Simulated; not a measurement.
**Zn_Ga in GaN (P6_3mc): charge-transition levels and formation energies**

Charge states of Zn_Ga in GaN (P6_3mc), set against the band edges. Model: a cell of 72 host atoms with 1 Ga taken out and 1 Zn put in.

Calculated with an electronic-structure code; place-levels on r2SCAN runs: charge-transition levels and formation energies with image-charge correction and potential alignment at the atomic sites; PAW set soft_1.

**What experiment says.**

For GaN, wurtzite (quoted literature value, sample not specified), “Momentum selectivity and anisotropy effects in the nitrogen K-edge resonant inelastic X-ray scattering from GaN” (2004, arxiv:cond-mat/0412304) quotes earlier work: band gap (experimental optical band gap (direct, Gamma)) 3.4 eV [Rounded literature optical gap quoted in passing for comparison with the calculation …].

### Step 1. The structure

The cell holds 72 atoms: 35 Ga, 36 N and 1 Zn. Cell: a = 9.550 Å, b = 9.550 Å, c = 10.368 Å, α = 90.0°, β = 90.0°, γ = 120.0°. It derives from GaN (space group P6_3mc). Nearest the centre at fractional (0.444, 0.556, 0.500): Zn34 at 0.00 Å, N11 at 1.95 Å, N43 at 1.95 Å, N35 at 1.95 Å, N40 at 1.95 Å, Ga9 at 3.18 Å, Ga13 at 3.18 Å, Ga41 at 3.18 Å.

As a file:

```xyz
72
Lattice="9.5498 0.0000 0.0000 -4.7749 8.2704 0.0000 0.0000 0.0000 10.3677" Properties=species:S:1:pos:R:3 pbc="T T T"
Ga    1.5916    0.9189    2.5873
Ga    0.0000    1.8379    5.1792
N     1.5916    0.9189    4.5405
N     0.0000    1.8379    1.9486
Ga    1.5916    0.9189    7.7711
Ga    0.0000    1.8379   10.3630
N     1.5916    0.9189    9.7243
N     0.0000    1.8379    7.1324
Ga    0.0000    3.6757    2.5873
Ga   -1.5916    4.5947    5.1792
N     0.0000    3.6757    4.5405
N    -1.5916    4.5947    1.9486
Ga    0.0000    3.6757    7.7711
Ga   -1.5916    4.5947   10.3630
N     0.0000    3.6757    9.7243
N    -1.5916    4.5947    7.1324
Ga   -1.5916    6.4325    2.5873
Ga   -3.1833    7.3515    5.1792
N    -1.5916    6.4325    4.5405
N    -3.1833    7.3515    1.9486
Ga   -1.5916    6.4325    7.7711
Ga   -3.1833    7.3515   10.3630
N    -1.5916    6.4325    9.7243
N    -3.1833    7.3515    7.1324
Ga    4.7749    0.9189    2.5873
Ga    3.1833    1.8379    5.1792
N     4.7749    0.9189    4.5405
N     3.1833    1.8379    1.9486
Ga    4.7749    0.9189    7.7711
Ga    3.1833    1.8379   10.3630
N     4.7749    0.9189    9.7243
N     3.1833    1.8379    7.1324
Ga    3.1833    3.6757    2.5873
Zn    1.5916    4.5947    5.1792
N     3.1833    3.6757    4.5405
N     1.5916    4.5947    1.9486
Ga    3.1833    3.6757    7.7711
Ga    1.5916    4.5947   10.3630
N     3.1833    3.6757    9.7243
N     1.5916    4.5947    7.1324
Ga    1.5916    6.4325    2.5873
Ga    0.0000    7.3515    5.1792
N     1.5916    6.4325    4.5405
N     0.0000    7.3515    1.9486
Ga    1.5916    6.4325    7.7711
Ga    0.0000    7.3515   10.3630
N     1.5916    6.4325    9.7243
N     0.0000    7.3515    7.1324
Ga    7.9582    0.9189    2.5873
Ga    6.3665    1.8379    5.1792
N     7.9582    0.9189    4.5405
N     6.3665    1.8379    1.9486
Ga    7.9582    0.9189    7.7711
Ga    6.3665    1.8379   10.3630
N     7.9582    0.9189    9.7243
N     6.3665    1.8379    7.1324
Ga    6.3665    3.6757    2.5873
Ga    4.7749    4.5947    5.1792
N     6.3665    3.6757    4.5405
N     4.7749    4.5947    1.9486
Ga    6.3665    3.6757    7.7711
Ga    4.7749    4.5947   10.3630
N     6.3665    3.6757    9.7243
N     4.7749    4.5947    7.1324
Ga    4.7749    6.4325    2.5873
Ga    3.1833    7.3515    5.1792
N     4.7749    6.4325    4.5405
N     3.1833    7.3515    1.9486
Ga    4.7749    6.4325    7.7711
Ga    3.1833    7.3515   10.3630
N     4.7749    6.4325    9.7243
N     3.1833    7.3515    7.1324
```

Screening for the image-charge correction: ε∞ = (5.83, 5.83, 6.02), ε0 = (10.10, 10.10, 11.19), computed on the host (DFPT, PBEsol, on the r2SCAN cell), and a cell off the functional's own equilibrium shifts the ionic part.

The cell's shortest repeat is 9.5 Å.

### Step 2. Charge states

Levels follow from differences of total energies between charge states, each relaxed by itself.

Random displacements of about 0.05 Å break the site symmetry at the start, so that the relaxation can reach a distorted minimum if there is one. Forces are taken at one point at (¼, ¼, ¼). The cell holds 1 electron more than the neutral one, with a uniform background that keeps it neutral on the whole.

The sampling was tested on the host first: at the k-points planned (1x1x1 shifted 0.25 0.25 0.25) its energy lies -0.023 eV an atom from the dense-mesh value, a large miss, so this sampling is coarse for the host.

One state's input; the others differ in charge, spin, start and seed, and in occupations where the table says so.

The input, qm1.relax/input.yaml:

```yaml
crystal:
  lattice:
    - [3.18327254, 0.0, 0.0]
    - [-1.59163627, 2.75679489, 0.0]
    - [0.0, 0.0, 5.18383161]
  atoms:
    - { symbol: Ga, position: [0.66666667, 0.33333333, 0.49910624] }
    - { symbol: Ga, position: [0.33333333, 0.66666667, 0.99910624] }
    - { symbol: "N", position: [0.66666667, 0.33333333, 0.87589376] }
    - { symbol: "N", position: [0.33333333, 0.66666667, 0.37589376] }
  supercell: [3, 3, 2]
  defects: [{ substitution: { at: 33, symbol: Zn } }]
total_charge: -1
basis:
  ecutwfc: 500
  xc_grid: 2
hamiltonian:
  xc: r2scan
  pseudopotentials: { kind: paw, paw: { folder: soft_1 } }
kpoints:
  mp_grid: { grid: [1, 1, 1], shift: [0.25, 0.25, 0.25] }
scf:
  occupations: { method: fixed }
  max_iter: 60
output:
  forces: true
  charged_corrections: { epsilon: [5.83, 5.83, 6.02], static_epsilon: [10.1, 10.1, 11.19] }
relax:
  f_tol: 0.02
  max_steps: 80
  random_displacement: { amplitude: 0.05, seed: 9768 }
checkpoint:
  write: "../qm1.relax.run"
  compress: false
  write_wavefunctions: true
  write_every: 100000
```

The run is started by

```
$ dft run input.yaml --threads 4 --pin off --max-ram 15073MiB --backend cpu --events-out ev --progress --plain --runs-dir out
```

The relaxed structure is kept and the sampling changed to a 2×2×2 shifted mesh.

The run of this state that the levels use, under r2SCAN:

The input, qm1.point/input.yaml:

```yaml
crystal:
  checkpoint: "../qm1.relax.run"
  host: checkpoint
total_charge: -1
basis:
  ecutwfc: 500
  xc_grid: 2
hamiltonian:
  xc: r2scan
  pseudopotentials: { kind: paw, paw: { folder: soft_1 } }
kpoints:
  mp_grid: { grid: [2, 2, 2], shift: [0.5, 0.5, 0.5] }
scf:
  occupations: { method: fermi_dirac, width: 0.01 }
  max_iter: 60
output:
  forces: true
  eigenvalues: true
  charged_corrections:
    epsilon: [5.83, 5.83, 6.02]
    static_epsilon: [10.1, 10.1, 11.19]
    defect_position: [0.444444, 0.555556, 0.499553]
  eigenstates: { localisation: true }
  populations: true
  band_densities: [{ bands: [v1, v1] }, { bands: [c1, c1] }]
  write_density: true
  write_potential: true
  volumetric_format: npy
checkpoint:
  read: "../qm1.relax.run"
  write: "../qm1.point.run"
  compress: false
  write_wavefunctions: false
  write_every: 100000
```

Relaxations under r2SCAN at one point at (¼, ¼, ¼); times on 4 threads of Arm Neoverse V2, shared host:

| charge | moment (μB) | occupations | outcome | steps | largest displacement against the far atoms (Å) | time |
| --- | --- | --- | --- | --- | --- | --- |
| −1 | 0 | fixed | converged | 6 | 0.07 | 2.7 min |
| 0 | 1 | fixed | converged | 6 | 0.07 | 7.3 min |
| +1 | 0 | fixed | converged | 6 | 0.06 | 3.4 min |
| +1 | 2 | fixed | converged | 7 | 0.06 | 7.4 min |

Single points under r2SCAN at a 2×2×2 shifted mesh; times on 4 threads of Arm Neoverse V2, shared host:

| charge | moment (μB) | occupations | outcome | time |
| --- | --- | --- | --- | --- |
| −1 | 0 | fermi-dirac | converged | 2.7 min |
| 0 | 1 | fermi-dirac | converged | 9.1 min |
| +1 | 0 | fermi-dirac | converged | 3.3 min |
| +1 | 2 | fermi-dirac | converged | 7.4 min |

Distances (Å) from Zn34 to the nearest atoms after relaxation with r2SCAN:

| charge | moment (μB) | 1. | 2. | 3. | 4. | 5. | 6. |
| --- | --- | --- | --- | --- | --- | --- | --- |
| −1 | 0 | N 2.01 | N 2.01 | N 2.01 | N 2.02 | Ga 3.16 | Ga 3.16 |
| 0 | 1 | N 1.99 | N 2.00 | N 2.00 | N 2.05 | Ga 3.14 | Ga 3.14 |
| +1 | 0 | N 1.98 | N 2.00 | N 2.00 | N 2.03 | Ga 3.16 | Ga 3.16 |
| +1 | 2 | N 1.98 | N 1.99 | N 2.02 | N 2.03 | Ga 3.15 | Ga 3.16 |

### Step 3. Placing the levels, r2SCAN

A charged cell interacts with its images and the background, and its potential has another zero than the host's. place-levels removes the first by a point-charge model, screened by the static dielectric constant since the ions have relaxed around the charge, and the second by comparing potentials at atoms far from the defect.

The host is a run of the defect-free crystal in the same cutoffs, grids and k-points, so that basis and sampling errors cancel in part in the differences. The host is run in a cell of 4 atoms on a matching mesh. Its band edges are searched through the zone by a band path, so the gap is smaller than, or equal to, that on the mesh. Chemical potentials are energies per atom of Ga (alpha-Ga (Cmce)) and Zn (hcp), run with the same functional and cutoff.

The input, levels.point.yaml:

```yaml
host:
  run: host.point.run
states: [qm1.point.run, q0_M1.point.run, qp1.point.run, qp1_M2.point.run]
geometry_from:
  qm1.point.run: qm1.relax.run
  q0_M1.point.run: q0_M1.relax.run
  qp1.point.run: qp1.relax.run
  qp1_M2.point.run: qp1_M2.relax.run
  host.point.run: host.relax.run
chemical_potentials:
  Ga:
    energy: -3790.270342
    dataset: <sha256 of the dataset>
  Zn:
    energy: -3325.676395
    dataset: "<sha256 of the dataset>"
epsilon: [5.83, 5.83, 6.02]
static_epsilon: [10.1, 10.1, 11.19]
vertical:
  - { from: qm1.point.run, to: qm1.point_neutral.run }
  - { from: qp1.point.run, to: qp1.point_neutral.run }
  - { from: qp1_M2.point.run, to: qp1_M2.point_neutral.run }
```

The run is started by

```
$ dft place-levels levels.point.yaml -- --threads 4 --pin off --max-ram 15073MiB
```

Numbers of over 12 decimals in the logs are rounded to 6 here.

The log of the run:

```text
[... repeated set-up lines and file paths are left out, and long positions are rounded to six places ...]
(+1/0) 0.006 eV beneath the valence edge (-0.187 eV without the band-filling correction), in the valence band
(0/-1) 0.220 eV above the valence edge, 2.131 eV under the conduction edge
formation energy of charge +1: +2.669 eV with the Fermi level at the valence edge
formation energy of charge 0: +2.664 eV with the Fermi level at the valence edge
formation energy of charge -1: +2.884 eV with the Fermi level at the valence edge
vertical -1 to 0: no energy, since no alignment is typed
  the change from vertical[0].from (qm1.point.run) to vertical[0].to (qm1.point_neutral.run): by its potential at epsilon [5.83, 5.83, 6.02] it stands at 0.475 0.525 0.446, with an rms radius of about 3.8 Å (2.3 2.3 2.1 Å across the planes of the cell's [...]
vertical +1 to 0: no energy, since no alignment is typed
  the change from vertical[1].from (qp1.point.run) to vertical[1].to (qp1.point_neutral.run): by its potential at epsilon [5.83, 5.83, 6.02] it stands at 0.438 0.553 0.475, with an rms radius of about 5.6 Å (2.9 2.9 3.8 Å across the planes of the cell's [...]
vertical +1 to 0: no energy, since no alignment is typed
  the change from vertical[2].from (qp1_M2.point.run) to vertical[2].to (qp1_M2.point_neutral.run): by its potential at epsilon [5.83, 5.83, 6.02] it stands at 0.470 0.534 0.485, with an rms radius of about 4.0 Å (1.9 1.9 3.0 Å across the planes of the cell's [...]
  edges by r2scan, gap 2.352 eV; the host is sampled to repeats of 19.10 Å
  the defect's cells are sampled to repeats of 19.10 Å, like sampling
  charge +1: -149892.1002 eV with its correction of +0.024 eV, at epsilon [10.1, 10.1, 11.19], aligned at sites: -0.1857 eV, mean over 33 atomic sites at or beyond 4.77 Å from the defect at [0.4444, 0.5556, 0.4996], with -0.003184 for the charge's moments and [...]
  states[2] (qp1.point.run): levels filled in part (TS 0.010 eV): its energy is of no whole electron's
  charge 0: +0.000 eV for its dipole among its images, +0.000 omitted
  states[1] (q0_M1.point.run): levels filled in part (TS 0.005 eV): its energy is of no whole electron's
  charge -1: -149873.1269 eV with its correction of +0.244 eV, at epsilon [10.1, 10.1, 11.19], aligned at sites: -0.0342 eV, mean over 33 atomic sites at or beyond 4.77 Å from the defect at [0.4444, 0.5556, 0.4996], with +0.000000 for the charge's moments and [...]
  charge +1: states[3] (qp1_M2.point.run) stands 0.040 eV higher, with a moment of 2.00 μB against 0.00
  of states[2] (qp1.point.run): it parts from the run at its places by a charge that spreads by about 3.8 Å along one vector (1.8 Å or more is wide), by its potential at epsilon [5.83, 5.83, 6.02], taken for that of held ions (one typed too small widens it), [...]
  of states[1] (q0_M1.point.run): stability_check_not_made
  of states[0] (qm1.point.run): it parts from the run at its places by a charge that spreads by about 2.3 Å along one vector (1.4 Å or more is wide), by its potential at epsilon [5.83, 5.83, 6.02], taken for that of held ions (one typed too small widens it), [...]
  of states[3] (qp1_M2.point.run): it parts from the run at its places by a charge that spreads by about 3 Å along one vector (1.8 Å or more is wide), by its potential at epsilon [5.83, 5.83, 6.02], taken for that of held ions (one typed too small widens it), [...]
  of vertical[0].from (qm1.point.run): it parts from the run at its places by a charge that spreads by about 2.3 Å along one vector (1.4 Å or more is wide), by its potential at epsilon [5.83, 5.83, 6.02], taken for that of held ions (one typed too small [...]
  vertical[0].to (qm1.point_neutral.run): levels filled in part (TS 0.003 eV): its energy is of no whole electron's
  of vertical[0].to (qm1.point_neutral.run): its moments are held at its close (magnetization.spin_locking), by a field of 0.010 eV a Bohr magneton, and its energy and levels are of the state that this holds: a run that lets them go can end lower; [...]
  vertical[1].from (qp1.point.run): levels filled in part (TS 0.010 eV): its energy is of no whole electron's
  of vertical[1].from (qp1.point.run): it parts from the run at its places by a charge that spreads by about 3.8 Å along one vector (1.8 Å or more is wide), by its potential at epsilon [5.83, 5.83, 6.02], taken for that of held ions (one typed too small [...]
  vertical[1].to (qp1.point_neutral.run): levels filled in part (TS 0.005 eV): its energy is of no whole electron's
  of vertical[1].to (qp1.point_neutral.run): stability_check_not_made
  of vertical[2].from (qp1_M2.point.run): its moments are held at its close (magnetization.spin_locking), by a field of 0.013 eV a Bohr magneton, and its energy and levels are of the state that this holds: a run that lets them go can end lower; [...]
  vertical[2].to (qp1_M2.point_neutral.run): levels filled in part (TS 0.007 eV): its energy is of no whole electron's
  of vertical[2].to (qp1_M2.point_neutral.run): it set out from the moments of a save, which an earlier run chose (saved_moments_taken); stability_check_not_made
```

It took 0.41 s on 4 threads of Arm Neoverse V2, shared host.

(Continued in part 2 of 2.)

[Logs are printed without paths, hosts, clocks, repeated set-up lines and the standing remarks that a program may print on its own settings, such as how far it seeks lower states.]

[Hosts, paths, dates, database ids (printed as entryN), source tags and the programs' standing remarks are cut or masked in the printed files.]

[Where a table of states has a column of steps, it counts the stored structures, which are thinned; the runs took as many ionic steps or more.]

[A defect's name tells the site on which it was built; relaxed atoms can leave that site.]

[For some hosts the program warned that the k-mesh of the response run may be too coarse for force constants and the static dielectric constant; such warnings are not shown here.]
